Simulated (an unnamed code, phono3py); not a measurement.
# Phonon transport in BaO (Fm-3m), part 2 of 3

Aim: the lattice thermal conductivity of BaO against temperature, and which phonons carry it.

Measurements to reproduce:
- thermal conductivity 2.3 W/m/K near room temperature (given in “Combining the AFLOW GIBBS and Elastic Libraries to efficiently and robustly screen thermo-mechanical properties of solids”, 2017, arXiv:1611.05714)
- thermal conductivity 2.3 W/m/K near room temperature (given in “Predicting the lattice thermal conductivity of solids by solving the Boltzmann transport equation: AFLOW - AAPL an automated, accurate and efficient framework”, 2017, arXiv:1611.05481)

unnamed code; DFT LDA, scalar-relativistic, plane waves, PAW; PAW set soft_1.

So far. Step 2 (Probe on a coarse mesh): The start is under -2.8 GPa at this level and looks like an insulator or semiconductor on this mesh. Step 4 (Relaxing to small residual forces and stress): The residual pressure is -0.0040 GPa, small enough for phonons. The relaxed cell has a = 5.434 Å (conventional setting).

The database entry behind the starting cell differs from later determinations by our own check (about 0.7 % short), so it need not match the best structure at ambient conditions.

## (5) Third-order constants on small settings, third order supercell 2×2×2, atoms in the supercell 16

A small supercell and a short cutoff cost little, and show how far such settings carry.

File input.yaml:

```yaml
crystal:
  lattice:
    - [0.0, 2.7170914825, 2.7170914825]
    - [2.7170914825, 0.0, 2.7170914825]
    - [2.7170914825, 2.7170914825, 0.0]
  atoms:
    - { symbol: Ba, position: [0.0, 0.0, 0.0] }
    - { symbol: O, position: [0.5, 0.5, 0.5] }
kpoints:
  mp_grid: { grid: [6, 6, 6] }
hamiltonian:
  xc: lda
  pseudopotentials: { kind: paw, paw: { folder: soft_1 }, xc_functional: pbe }
scf:
  occupations: { method: fixed }
  lower_state_search: "off"
output:
  eigenvalues: true
phonons:
  method: fd
  dielectric: true
  supercell: [2, 2, 2]
  temperatures: { t_max: 1000, t_step: 50 }
  qpath:
    path:
      - [[0.0, 0.0, 0.0], [0.5, 0.0, 0.5], [0.625, 0.25, 0.625]]
      - [[0.375, 0.375, 0.75], [0.0, 0.0, 0.0], [0.5, 0.5, 0.5], [0.5, 0.25, 0.75], [0.5, 0.0, 0.5]]
    npoints: 10
  third_order: { supercell: [2, 2, 2], pair_cutoff: 2.867 }
  lattice_thermal_conductivity:
    qmesh: [11, 11, 11]
    temperatures: [100.0, 150.0, 200.0, 300.0, 400.0, 500.0, 600.0, 800.0]
    isotope_mass_variance:
      - { species: Ba, variance: 6.237e-05 }
      - { species: O, variance: 3.359e-05 }
```

On the command line:

```bash
dft run input.yaml --threads 8 --pin off --max-ram 19456MiB --backend cpu --events-out ev --progress --plain --runs-dir out
```

Numbers of over 12 decimals in the logs are rounded to 6 here.

Output:

```text
Warning: phonons.dielectric: true without phonons.rigid_motions: the static dielectric tensor ε⁰ will be withheld (ε∞, Z* and the rows of modes are given); for a crystal or a slab, whose only rigid motions are the translations, set phonons.rigid_motions: translations
[...]
Crystal: 16 atoms, lattice volume = 320.947 Å³
Basis set: ecut = 420 eV, 6231 PW (Γ)
Bands: 80, of which v1, the nominal top of the filled ones, is band 64 counted from 1 (63 counted from 0)
Symmetry: 384 space group operations
k-points: 4 of 27
[...]
SCF iter   1: F=—  HF=-50701.818928 eV  |F-HF|=—  |Δ(HF+E_count)|=         —  Δρ=1.05e-8  dr2=2.48e-13  ethr=1.00e-12  ⟨swp⟩=3.0  Hψ=796  notcnv=0
[...]
SCF iter   2: F=-50701.818928 eV  HF=-50701.818928 eV  |F-HF|=2.18e-11  |Δ(HF+E_count)|=    0.00e0  Δρ=3.94e-9  dr2=5.60e-14  ethr=1.00e-12  ⟨swp⟩=2.2  Hψ=596  notcnv=0
SCF 1 converged in 2 iterations: F = -50701.818928 eV  dr2 = 5.60e-14
[...]
Crystal: 2 atoms, lattice volume = 40.118 Å³
Basis set: ecut = 420 eV, 749 PW (Γ), exchange–correlation on 54×54×54 points (8 copies of the dense FFT grid, shifted against one another)
Bands: 12, of which v1, the nominal top of the filled ones, is band 8 counted from 1 (7 counted from 0)
Symmetry: 48 space group operations
k-points: 30 of 216 (irreducible under 8 space group operations, time reversal used)
[...]
SCF iter   7: F=-6337.727366 eV  HF=-6337.727366 eV  |F-HF|=2.73e-12  |Δ(HF+E_count)|=  2.91e-11  Δρ=1.41e-7  dr2=4.74e-12  ethr=1.00e-12  ⟨swp⟩=2.0  Hψ=720  notcnv=0
SCF 2 converged in 7 iterations: F = -6337.727366 eV  dr2 = 4.74e-12
[...]
NSCF: frozen V_eff on 2 k-points
DFPT response loops at Γ: preconditioner auto → none (the input reference at scf.mixing.eps_inf says where Resta's filter doesn't serve); β = 0.50; Broyden in place of MSR1
Symmetry: 8 space group operations
k-points: 6 of 27 (time reversal used)
[...]
SCF iter   9: F=-50701.818912 eV  HF=-50701.818912 eV  |F-HF|=0.00e0  |Δ(HF+E_count)|=    0.00e0  Δρ=7.01e-9  dr2=1.68e-13  ethr=1.00e-12  ⟨swp⟩=5.0  Hψ=1717  notcnv=0
SCF 3 converged in 9 iterations: F = -50701.818912 eV  dr2 = 1.68e-13
[...]
SCF iter   8: F=-50701.818919 eV  HF=-50701.818919 eV  |F-HF|=0.00e0  |Δ(HF+E_count)|=  1.46e-11  Δρ=1.90e-8  dr2=6.41e-13  ethr=1.00e-12  ⟨swp⟩=4.8  Hψ=2012  notcnv=0
SCF 4 converged in 8 iterations: F = -50701.818919 eV  dr2 = 6.41e-13
[...]
Symmetry: 96 space group operations
k-points: 6 of 27
[...]
SCF iter   3: F=-50701.818928 eV  HF=-50701.818928 eV  |F-HF|=1.46e-11  |Δ(HF+E_count)|=  2.18e-11  Δρ=1.56e-8  dr2=2.65e-13  ethr=1.00e-12  ⟨swp⟩=1.0  Hψ=934  notcnv=0
SCF 5 converged in 3 iterations: F = -50701.818928 eV  dr2 = 2.65e-13
Symmetry: 6 space group operations
[...]
SCF iter   8: F=-50701.816656 eV  HF=-50701.816656 eV  |F-HF|=7.28e-12  |Δ(HF+E_count)|=  5.89e-10  Δρ=2.60e-7  dr2=2.15e-10  ethr=1.00e-12  ⟨swp⟩=3.0  Hψ=1666  notcnv=0
SCF 6 converged in 8 iterations: F = -50701.816656 eV  dr2 = 2.15e-10
Symmetry: 2 space group operations
k-points: 10 of 27 (time reversal used)
[...]
SCF iter  10: F=-50701.811749 eV  HF=-50701.811749 eV  |F-HF|=0.00e0  |Δ(HF+E_count)|=  2.04e-10  Δρ=5.70e-8  dr2=1.11e-11  ethr=1.00e-12  ⟨swp⟩=4.0  Hψ=2188  notcnv=0
SCF 7 converged in 10 iterations: F = -50701.811749 eV  dr2 = 1.11e-11
[...]
SCF iter   8: F=-50701.817007 eV  HF=-50701.817007 eV  |F-HF|=5.09e-11  |Δ(HF+E_count)|=  2.98e-10  Δρ=2.70e-7  dr2=2.29e-10  ethr=1.00e-12  ⟨swp⟩=4.0  Hψ=2624  notcnv=0
SCF 8 converged in 8 iterations: F = -50701.817007 eV  dr2 = 2.29e-10
Symmetry: 1 space group operations
k-points: 14 of 27 (time reversal used)
[...]
SCF iter   3: F=—  HF=-50701.815663 eV  |F-HF|=—  |Δ(HF+E_count)|=   2.94e-4  Δρ=3.61e-4  dr2=4.95e-4  ethr=1.07e-6  ⟨swp⟩=2.0  Hψ=1771  notcnv=0  defer=168
[...]
SCF iter   5: F=—  HF=-50701.817968 eV  |F-HF|=—  |Δ(HF+E_count)|=   2.64e-6  Δρ=2.67e-5  dr2=2.13e-6  ethr=1.06e-8  ⟨swp⟩=2.0  Hψ=918  notcnv=0  defer=95
[...]
SCF iter   8: F=-50701.817861 eV  HF=-50701.817861 eV  |F-HF|=0.00e0  |Δ(HF+E_count)|=  2.18e-10  Δρ=1.58e-7  dr2=6.52e-11  ethr=1.00e-12  ⟨swp⟩=4.1  Hψ=2544  notcnv=0
SCF 19 converged in 8 iterations: F = -50701.817861 eV  dr2 = 6.52e-11
[...]
SCF iter   9: F=-50701.815454 eV  HF=-50701.815454 eV  |F-HF|=5.89e-10  |Δ(HF+E_count)|=  3.64e-11  Δρ=4.94e-7  dr2=6.99e-10  ethr=1.00e-12  ⟨swp⟩=4.0  Hψ=3304  notcnv=0
SCF 20 converged in 9 iterations: F = -50701.815454 eV  dr2 = 6.99e-10
[...]
SCF iter   8: F=-50701.815497 eV  HF=-50701.815497 eV  |F-HF|=1.38e-10  |Δ(HF+E_count)|=  6.04e-10  Δρ=4.31e-7  dr2=5.58e-10  ethr=1.00e-12  ⟨swp⟩=3.0  Hψ=2753  notcnv=0
SCF 21 converged in 8 iterations: F = -50701.815497 eV  dr2 = 5.58e-10
[...]
SCF iter   8: F=-50701.815411 eV  HF=-50701.815411 eV  |F-HF|=2.91e-11  |Δ(HF+E_count)|=   1.06e-9  Δρ=1.71e-7  dr2=1.11e-10  ethr=1.00e-12  ⟨swp⟩=4.2  Hψ=2514  notcnv=0
SCF 22 converged in 8 iterations: F = -50701.815411 eV  dr2 = 1.11e-10
[...]
SCF iter   9: F=-50701.815334 eV  HF=-50701.815334 eV  |F-HF|=5.60e-10  |Δ(HF+E_count)|=  5.09e-11  Δρ=4.77e-7  dr2=6.48e-10  ethr=1.00e-12  ⟨swp⟩=4.0  Hψ=3332  notcnv=0
SCF 23 converged in 9 iterations: F = -50701.815334 eV  dr2 = 6.48e-10
[...]
SCF iter   8: F=-50701.815426 eV  HF=-50701.815426 eV  |F-HF|=3.64e-11  |Δ(HF+E_count)|=  7.06e-10  Δρ=2.53e-7  dr2=2.14e-10  ethr=1.00e-12  ⟨swp⟩=3.0  Hψ=2794  notcnv=0
SCF 24 converged in 8 iterations: F = -50701.815426 eV  dr2 = 2.14e-10
[...]
SCF iter   9: F=-50701.815447 eV  HF=-50701.815447 eV  |F-HF|=7.57e-10  |Δ(HF+E_count)|=  6.55e-11  Δρ=5.44e-7  dr2=8.48e-10  ethr=1.00e-12  ⟨swp⟩=4.0  Hψ=3374  notcnv=0
SCF 25 converged in 9 iterations: F = -50701.815447 eV  dr2 = 8.48e-10
[...]
SCF iter   9: F=-50701.815329 eV  HF=-50701.815329 eV  |F-HF|=5.09e-10  |Δ(HF+E_count)|=  2.91e-11  Δρ=4.61e-7  dr2=6.05e-10  ethr=1.00e-12  ⟨swp⟩=4.0  Hψ=3340  notcnv=0
SCF 26 converged in 9 iterations: F = -50701.815329 eV  dr2 = 6.05e-10
[...]
SCF iter   8: F=-50701.815222 eV  HF=-50701.815222 eV  |F-HF|=3.64e-11  |Δ(HF+E_count)|=   1.06e-9  Δρ=1.60e-7  dr2=9.99e-11  ethr=1.00e-12  ⟨swp⟩=4.2  Hψ=2569  notcnv=0
SCF 27 converged in 8 iterations: F = -50701.815222 eV  dr2 = 9.99e-11
SCF converged after 2 iterations
Free energy (F): -50701.818928 eV
[...]
Internal energy: -50701.818928 eV  (E = F + TS)
E sigma→0 (E₀):  -50701.818928 eV
Fermi energy:    9.022874 eV
[...]
--- Band table (eV) ---
  k-point 0: bands = [... 60 lower, 8.6942, 9.0229, 9.0229, 9.0229, 10.7091, 10.7091, 10.7091, 12.6194, ... 12 higher]
  k-point 1: bands = [... 60 lower, 8.3340, 8.5897, 8.5897, 8.5897, 11.5216, 11.5216, 11.5216, 13.2428, ... 12 higher]
  k-point 2: bands = [... 60 lower, 8.6739, 8.6739, 8.8746, 8.8746, 11.1671, 12.0348, 12.0348, 12.4471, ... 12 higher]
  k-point 3: bands = [... 60 lower, 8.3791, 8.5385, 8.5385, 8.7265, 12.3163, 12.3163, 12.4050, 12.4050, ... 12 higher]
--- Phonons: 2 displaced members + reference (amplitude 0.0025 Å, Σ member SCF iterations 17) ---
  symmetry images taken by strict's conditions (phonons.symmetry_images: auto; settled by no image being taken that strict refuses); asymmetry of the core-correction force 1.1e-13 eV/Å at the most on a site, 8.3e-13 eV/Å summed over every site of the supercell
  ASR residual: 1.209e-4 → 0.000e0 eV/Å²; symmetrization residual: 1.978e-5 eV/Å²
  largest component of a force at the reference: 1.3e-28 eV/Å
  ASR residual per site (eV/Å²): 2.50e-5 1.21e-4
  Γ frequencies (cm⁻¹): 0.00 0.00 0.00 82.56 82.56 82.56
  Unit cell's response to a homogeneous field, on a k mesh of 6×6×6: 1 representative field direction (Σ response iterations 7)
  ε∞ (high-frequency dielectric tensor):
        4.270621    -0.000000     0.000000
        0.000000     4.270621    -0.000000
       -0.000000     0.000000     4.270621
  ε⁰ (static dielectric tensor): not given — the deck does not say what the cell's rigid motions are, and on a molecule in a box or a wire the rigid rotations would enter the sum over the modes at Γ. For a crystal or a slab, whose only rigid motions are the translations, set phonons.rigid_motions: translations.
  Born effective charges Z* (e; rows j = field, columns β = displacement):
    site 0:
         2.79806    0.00000    0.00000
         0.00000    2.79806    0.00000
         0.00000   -0.00000    2.79806
    site 1:
        -2.79806   -0.00000   -0.00000
        -0.00000   -2.79806   -0.00000
         0.00000    0.00000   -2.79806
  Z* charge neutrality: 5.729e-6 e pre-enforcement
  k-mesh period / interband length: 23.1 Å / 1.41 Å = 16.41 at k = (0.0000, 0.0000, 0.0000), direct gap 4.240 eV — 14 or more, which is no proof of convergence
  optical modes at Γ without the LO–TO term, one row a degenerate level:
      ω (cm⁻¹)  modes    IR ((D/Å)²/amu)
         82.56      3            37.8151
  optical modes at Γ + LO–TO along q̂ = [1.0000, 0.0000, 0.0000]:
      ω (cm⁻¹)  modes    IR ((D/Å)²/amu)
         82.56      2            25.2100
        404.64      1            12.6050
  optical modes at Γ + LO–TO along q̂ = [0.0000, 1.0000, 0.0000]:
      ω (cm⁻¹)  modes    IR ((D/Å)²/amu)
         82.56      2            25.2100
        404.64      1            12.6050
  optical modes at Γ + LO–TO along q̂ = [0.0000, 0.0000, 1.0000]:
      ω (cm⁻¹)  modes    IR ((D/Å)²/amu)
         82.56      2            25.2100
        404.64      1            12.6050
  density of states and harmonic sums: on the 20×20×20 q-mesh, interpolated from the force constants of a 2×2×2 supercell (with the dipole–dipole term)
  largest difference from the sums on the solved wave vectors: F 1.78e-2 eV, S 5.03e-5 and C_V 3.20e-5 eV/K
  zero-point energy: 0.058318 eV/cell   skipped modes (ω ≤ 0): 3   left out of the sums: 6.25e-5 of the cell's modes: C_V's classical limit lies that fraction below 3 k_B per atom; for a crystal, a wire or a layer, F and S can be off by more, and a phonons.interpolated_qmesh denser along its periods is the remedy for the sampling
--- Third-order force constants: 22 member SCFs in a 2×2×2 supercell (pair cutoff 2.867 Å, amplitude 0.03 Å, SCF threshold 1.00e-9 eV, Σ member SCF iterations 182) ---
[...]
38 force-constant blocks with the first atom in the home cell, fitted with 6 parameters over 4 symmetry orbits; no atom triplet left out
  sum-rule residual: 1.836e0 → 2.776e-17 eV/Å³; symmetrization residual: 7.421e-3 eV/Å³; largest sum-rule correction relative to its orbit: 1.616e-1, on the orbit of the block of home site 0 with site 1 of cell (-1, -1, 0) and site 0 of cell (0, 0, 0), whose norm before the correction was 8.386e0 eV/Å³
--- Lattice thermal conductivity: 11×11×11 mesh (56 irreducible points), tetrahedron method ---
  three-phonon and isotope scattering only; four-phonon, boundary and, in a metal, phonon-electron scattering are left out
  each conductivity is what the modes' populations carry and what the coherences between them add
  conductivity (a third of the tensor's trace), W/(m K), in the relaxation-time approximation and from the full solution:
       T (K)   relaxation time   full solution  iterations             ending  least Ritz value
      100.00           10.1927         10.6920           8          converged          5.253e-1
      150.00            7.4607          7.7977           8          converged          5.249e-1
      200.00            6.0521          6.3213           8          converged          5.250e-1
      300.00            4.4278          4.6227           8          converged          5.253e-1
      400.00            3.5035          3.6555           8          converged          5.254e-1
      500.00            2.9130          3.0370           8          converged          5.254e-1
      600.00            2.5062          2.6108           8          converged          5.254e-1
      800.00            1.9862          2.0657           8          converged          5.254e-1
```

Run time: 2.3 min. Hardware: 8 threads of Arm Neoverse N1, shared host; peak memory 1.3 GiB; 17 min of CPU time.

Numbers from this step:

| Property | Result |
| --- | --- |
| Γ frequencies | 0, 0, 0, 82.56, 82.56, 82.56 cm⁻¹ (negative: imaginary) |
| lowest frequency on the path | 0 cm⁻¹ |
| zero-point energy | 0.05832 eV/cell |
| point group | m-3m |
| highest frequency | 404.6 cm⁻¹ |
| Debye temperature from the second moment | 333 K |
| κ at 300 K (relaxation time) | 4.428 W/m/K |
| κ at 300 K (full solution) | 4.623 W/m/K |
| dipole term | run |
| mean free path at half of κ | 5.8 nm |
| share of κ above the three lowest branches | 0.337 |
| third-order blocks | 38 |
| periodic aliases dropped | 0 |
| largest relative sum-rule correction | 0.1616 |
| displaced cells, third order | 22 |

W/m/K. Kappa, by row:

| T (K) | RTA xx | RTA yy | RTA zz | full xx | full yy | full zz | coherence part xx | coherence part yy | coherence part zz | ending | iterations | least Ritz value |
| --- | --- | --- | --- | --- | --- | --- | --- | --- | --- | --- | --- | --- |
| 100 | 10.19 | 10.19 | 10.19 | 10.69 | 10.69 | 10.69 | 0.1061 | 0.1061 | 0.1061 | converged | 8 | 0.525 |
| 150 | 7.461 | 7.461 | 7.461 | 7.798 | 7.798 | 7.798 | 0.1482 | 0.1482 | 0.1482 | converged | 8 | 0.525 |
| 200 | 6.052 | 6.052 | 6.052 | 6.321 | 6.321 | 6.321 | 0.1721 | 0.1721 | 0.1721 | converged | 8 | 0.525 |
| 300 | 4.428 | 4.428 | 4.428 | 4.623 | 4.623 | 4.623 | 0.2013 | 0.2013 | 0.2013 | converged | 8 | 0.525 |
| 400 | 3.503 | 3.503 | 3.503 | 3.655 | 3.655 | 3.655 | 0.2213 | 0.2213 | 0.2213 | converged | 8 | 0.525 |
| 500 | 2.913 | 2.913 | 2.913 | 3.037 | 3.037 | 3.037 | 0.2373 | 0.2373 | 0.2373 | converged | 8 | 0.525 |
| 600 | 2.506 | 2.506 | 2.506 | 2.611 | 2.611 | 2.611 | 0.2508 | 0.2508 | 0.2508 | converged | 8 | 0.525 |
| 800 | 1.986 | 1.986 | 1.986 | 2.066 | 2.066 | 2.066 | 0.2726 | 0.2726 | 0.2726 | converged | 8 | 0.525 |

This rung gives 4.43 W/(m K) at 300 K by relaxation time, but with 16 atoms, 1 neighbour distance inside the cutoff and a 11×11×11 mesh it is a test, not the conductivity of the crystal.

(Continued in part 3 of 3.)

[Logs are printed without paths, hosts, clocks, repeated set-up lines and the standing remarks that a program may print on its own settings, such as how far it seeks lower states.]

[Hosts, paths, dates, database ids (printed as entryN), source tags and the programs' standing remarks are cut or masked in the printed files.]

[A step with changed settings may run another functional than the one named; its input shows which.]

[Pressures of single members of a volume series are the stress at the run's cutoff; with an incomplete basis they can lie off −dE/dV of the same runs, and they are not shown converged.]
